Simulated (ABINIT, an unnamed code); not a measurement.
Planning a run of ABINIT 10.8.3 on K3AlH6 (I4/mmm). The input:

```
acell 3*1.0 Angstrom
rprim 
  -2.926296000000 2.926296000000 4.621290000000
  2.926296000000 -2.926296000000 4.621290000000
  2.926296000000 2.926296000000 -4.621290000000
ntypat 3
znucl 19 13 1
natom 10
typat 1 1 1 2 3 3 3 3 3 3
xred 
  0.250000000000 0.750000000000 0.500000000000
  0.750000000000 0.250000000000 0.500000000000
  0.500000000000 0.500000000000 0.000000000000
  0.000000000000 0.000000000000 0.000000000000
  0.000000000000 0.704168000000 0.704168000000
  0.704168000000 0.000000000000 0.704168000000
  0.295832000000 0.000000000000 0.295832000000
  0.000000000000 0.295832000000 0.295832000000
  0.209262000000 0.209262000000 0.000000000000
  0.790738000000 0.790738000000 0.000000000000
pp_dirpath "pseudos"
pseudos "K.upf, Al.upf, H.upf"
ecut 32
ngkpt 2 2 2
nshiftk 1
shiftk 0 0 0
kptopt 1
chksymbreak 0
istwfk *1
occopt 1
irdwfk 1
optdriver 4
nband 122
gwcalctyp 0
ecutsigx 32
symsigma 1
nkptgw 2
kptgw 
  0.5000000000 0.5000000000 0.0000000000
  0.0000000000 0.0000000000 0.0000000000
bdgw 
  17 20
  17 20
ecuteps 4.2
irdscr 1
ppmodel 1
indata_prefix "in"
outdata_prefix "out"
tmpdata_prefix "tmp"
```

```sh
OMP_NUM_THREADS=1 mpirun -n 4 abinit run.abi > log
```

Question: How long will it take on 4 MPI ranks of Intel Xeon Platinum 8488C (Sapphire Rapids), shared host, and how much memory?

It took 33 s; on shared hardware allow 16 s to 65 s. Peak host memory was 4.6 GiB.

[Paths, hosts, dates, memory and timing lines, banners, echoed tables and standing remarks are left out of the program output.]

[Logs are printed without paths, hosts, clocks, repeated set-up lines and the standing remarks that a program may print on its own settings, such as how far it seeks lower states.]

[Runs of the session that timed out or met a known fault of the program may be left out.]

[Hosts, paths, dates, database ids (printed as entryN), source tags and the programs' standing remarks are cut or masked in the printed files.]

[G0W0 gaps are taken among the corrected bands and points alone; a level outside them can change the order at an edge.]

[Where the unnamed code stands beside ABINIT at settings called matched, ABINIT's density can come from a denser mesh and the files from another edition; pairs whose starting gaps differed by over 0.03 eV were left out, so agreement reads better than it is.]
